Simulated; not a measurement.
## From J_ij to an ordering temperature, by hand: CuSiO3

Task: from a short table of exchange couplings for CuSiO3, derive the molecular field and what follows from it.

Method: PBE with U = 6 eV on Cu d; plane-wave spin-polarised DFT, collinear, default PAW files, exchange couplings from one run's states.

**Measured values to reproduce.**

For CuSiO3, orthorhombic, CuGeO3 type (powder from decomposed dioptase, earlier work), “Vibrational spectra of copper polysilicate, CuSiO3” (2009, arxiv:0903.3901) quotes earlier work: ordering temperature (Neel temperature) 8 K [value from the authors' earlier work, quoted in the introduction].

## Step 1: Set-up

The structure is orthorhombic, space group Pmma (No. 51). Conventional cell: a = 8.958 Å, b = 2.860 Å, c = 4.918 Å, α = 90.00°, β = 90.00°, γ = 90.00°. Nearest to Si lie 4 O at 1.64 to 1.67 Å. Nearest to Cu lie 4 O at 1.93 Å. Nearest to O lie 1 Si at 1.64 Å and 2 Cu at 1.93 Å. Nearest to O lie 2 Si at 1.67 Å. Farther neighbours and most contacts between anions are not listed.

## Step 2: The couplings

input.yaml reads:

```yaml
crystal:
  lattice:
    - [8.958139, 0.0, 0.0]
    - [0.0, 5.720506, 0.0]
    - [0.0, 0.0, 4.918236]
  atoms:
    - { symbol: Si, position: [0.75, 0.25, 0.877859] }
    - { symbol: Si, position: [0.75, 0.75, 0.877859] }
    - { symbol: Si, position: [0.25, 0.25, 0.122141] }
    - { symbol: Si, position: [0.25, 0.75, 0.122141] }
    - { symbol: Cu, position: [0.5, 0.0, 0.5], spin: 0.7 }
    - { symbol: Cu, position: [0.5, 0.5, 0.5], spin: -0.7 }
    - { symbol: Cu, position: [0.0, 0.0, 0.5], spin: -0.7 }
    - { symbol: Cu, position: [0.0, 0.5, 0.5], spin: 0.7 }
    - { symbol: O, position: [0.597254, 0.25, 0.695657] }
    - { symbol: O, position: [0.597254, 0.75, 0.695657] }
    - { symbol: O, position: [0.402746, 0.25, 0.304343] }
    - { symbol: O, position: [0.402746, 0.75, 0.304343] }
    - { symbol: O, position: [0.902746, 0.25, 0.695657] }
    - { symbol: O, position: [0.902746, 0.75, 0.695657] }
    - { symbol: O, position: [0.097254, 0.25, 0.304343] }
    - { symbol: O, position: [0.097254, 0.75, 0.304343] }
    - { symbol: O, position: [0.25, 0.0, 0.945232] }
    - { symbol: O, position: [0.25, 0.5, 0.945232] }
    - { symbol: O, position: [0.75, 0.0, 0.054768] }
    - { symbol: O, position: [0.75, 0.5, 0.054768] }
magnetization:
  spin_polarized: true
kpoints:
  mp_grid: { grid: [4, 5, 6] }
  band_path:
    path:
      - [0.0, 0.0, 0.0]
      - [0.0, -0.5, 0.0]
      - [0.0, -0.5, -0.5]
      - [0.0, 0.0, -0.5]
      - [0.0, 0.0, 0.0]
      - [0.5, 0.0, 0.0]
      - [0.5, -0.5, 0.0]
    npoints: 11
hamiltonian:
  xc: pbe
  hubbard:
    sites: [{ species: Cu, l: d, u_eff: 6.0, starting_ns: occupation_matrices }]
scf:
  occupations: { method: fermi_dirac, width: 0.02 }
  lower_state_search: "off"
output:
  write_bands: true
  eigenstates:
    nscf_kmesh: { grid: [4, 6, 8] }
    top_band: c164
    exchange_couplings: { magnetic: [{ species: Cu }] }
checkpoint:
  read: ground.run
```

The run is started by

```console
$ dft run input.yaml --threads 4 --pin off --max-ram 15360MiB --backend cpu --events-out ev --progress --plain --runs-dir out
```

Numbers of over 12 decimals in the logs are rounded to 6 here.

Log:

```text
[...]
k-point 0 ↑: bands = [... 78 lower, 4.6662, 4.6664, 4.7756, 4.8001, 7.5055, 7.5992, 8.8942, 10.5487, ... 18 higher]
  k-point 1 ↑: bands = [... 78 lower, 4.6677, 4.7084, 4.7281, 4.7974, 7.5058, 7.5982, 9.2109, 10.6952, ... 18 higher]
  k-point 2 ↑: bands = [... 78 lower, 4.5871, 4.6813, 4.7885, 4.8046, 7.5069, 7.5962, 10.0212, 11.0479, ... 18 higher]
  k-point 35 ↓: bands = [... 78 lower, 4.4918, 4.4918, 4.6589, 4.6589, 7.3175, 7.3175, 12.1668, 12.1668, ... 18 higher]
Occupation matrices written to <dir>
[key lines of the parts left out:]
SCF converged after 13 iterations
Magnetization: 0.0000 μB (82.0000 up, 82.0000 down)
Free energy (F): -35856.300697 eV
Fermi energy:    6.048469 eV
```

Elapsed: 87 min, on 4 threads of Arm Neoverse V1, shared host; peak memory 6.3 GiB; 5.8 h of CPU time.

This run about the antiferromagnetic state, at constrained moments, gave the couplings below. The convention is E = −Σ J_ij e_i·e_j over ordered pairs of unit vectors, so every pair counts twice and J > 0 favours parallel moments. The Cu atoms that carry the moments see the same couplings, so one of them stands for all; s is +1 for neighbours whose moment is parallel in this state and −1 for opposed ones.

```tsv
distance (Å)	neighbours z	s	J (meV)
2.86	2	-1	-1.57
4.48	2	-1	-0.46
4.92	2	+1	0.00019
5.31	4	+1	0.0117
5.69	4	-1	0.00116
5.72	2	+1	-0.483
6.65	4	-1	0.00057
7.24	8	+1	0.00727
7.27	4	-1	-0.0122
```

Shells beyond 7.27 Å are left out: from this cut on the running sum stays, over the next shells, within 2.5 % of the sum out to 10.9 Å, so closeness to the program's value is partly built in; the exercise shows the formula.

## Step 3: Mean-field temperature

Replace the neighbours of one spin by their thermal mean, ⟨e_j⟩ = s_j m ẑ. Since each pair enters the energy twice, the spin feels E = −h e_z with h = 2 J₀ m and J₀ = Σ z s J. A classical unit vector in this field has m = L(h/k_BT), and the Langevin function starts as L(x) ≈ x/3. A solution with m ≠ 0 first appears where 2 J₀/(3 k_BT) = 1.

| distance (Å) | z × s × J | term (meV) | running J₀ (meV) | 2 J₀/3k_B (K) |
| --- | --- | --- | --- | --- |
| 2.86 | 2 × (-1) × (-1.57) | 3.14 | 3.14 | 24.3 |
| 4.48 | 2 × (-1) × (-0.46) | 0.92 | 4.06 | 31.4 |
| 4.92 | 2 × (+1) × (0.00019) | 3.8e-4 | 4.06 | 31.4 |
| 5.31 | 4 × (+1) × (0.0117) | 0.0468 | 4.11 | 31.8 |
| 5.69 | 4 × (-1) × (0.00116) | -0.00464 | 4.10 | 31.7 |
| 5.72 | 2 × (+1) × (-0.483) | -0.966 | 3.14 | 24.3 |
| 6.65 | 4 × (-1) × (0.00057) | -0.00228 | 3.13 | 24.2 |
| 7.24 | 8 × (+1) × (0.00727) | 0.0582 | 3.19 | 24.7 |
| 7.27 | 4 × (-1) × (-0.0122) | 0.0488 | 3.24 | 25.1 |

With k_B = 0.08617 meV/K: T = 2 × 3.241 / (3 × 0.08617) = 25.1 K. The program, summing all shells, gives 25.5 K.

## Step 4: Energies of other orders

The energy of a collinear order is −Σ z s J a spin, with the signs s of that order. Summed by program over every pair out to 10.9 Å, against the free energies of self-consistent runs at a smearing of 0.02 eV (meV a magnetic atom, above «antiferro q=(0,1/2,0) +−−+»; q in fractions of the reciprocal vectors of the smallest cell):

| typed order | from the couplings | self-consistent | largest moment (μB) |
| --- | --- | --- | --- |
| antiferro q=(0,1/2,1/2) +−−+ | 0.0922 | 0.0840 | 0.70 |
| antiferro q=(0,1/2,1/2) +−+− | 2.02 | 1.98 | 0.70 |
| ferro ++ | 8.32 | 7.51 | 0.71 |
| antiferro q=(0,0,1/2) +−+− | 8.47 | 7.65 | 0.70 |

## Step 5: Results

* J₀ from the table: 3.24 meV
* mean-field temperature by hand: 25.1 K
* mean-field temperature of the program: 25.5 K

In words: The table gives J₀ = 3.24 meV and a mean-field temperature of 25.1 K, 1.8 % from the program's value. Summed by distance, the neighbours at 2.86 Å support the order most, with 3.14 meV. The negative terms, 3 of 9, work against the order and lower J₀ by 0.973 meV together. The couplings miss the energies of the other orders by up to 11 %; leaving out the last 1 Å of pairs moves the sums by under 0.01 meV. Fluctuations lower the estimate: 5.95 K by Tyablikov, against 25.5 K in mean field. Possible causes of the miss against experiment: the U used is a customary value; the cell is not a measured one; classical spins order lower than quantum ones.

What this leaves open: The temperatures are classical; the common factor (S+1)/S = 3 would raise each of them, so which level comes nearest to experiment can rest on a cancellation. This exercise is set only for crystals whose listed pairs give the program's mean-field value within 4 %, so that agreement is no test of the method. Temperatures are for classical spins of fixed length. The cell is a computed entry of a database, at its computed volume; whether it is the phase that this substance takes at low temperature was not checked, so the results belong to this structure alone. Left out of this account: 1 Monte Carlo run that failed a check (kept pairs that miss the full mean field or do not join the spins in all directions, a cold end out of equilibrium, or a doubtful anisotropy). The program's own search for lower states was off in the run that this rests on.

Computed beside measured:

| quantity | measured | mean field, by hand | Tyablikov |
| --- | --- | --- | --- |
| ordering temperature (K) | 8 | 25.1 (+213.5 %) | 6.0 (-25.6 %) |

Measured values from arxiv:0903.3901 (2009).

**Verdict.** For the ordering temperature, of the levels listed nearest comes Tyablikov (-25.6 %, fair agreement) and farthest mean field, by hand (+213.5 %, a clear miss). No cell relaxation is part of this session.

[Logs and program files are shortened in this print: banners, set-up blocks, solver, clock and traceback lines can be left out without a mark of their own.]

[Logs are printed without paths, hosts, clocks, repeated set-up lines and the standing remarks that a program may print on its own settings, such as how far it seeks lower states.]

[Hosts, paths, dates, database ids (printed as entryN), source tags and the programs' standing remarks are cut or masked in the printed files.]

[Where a cell is said to come from a database of computed structures, the database is the Materials Project.]
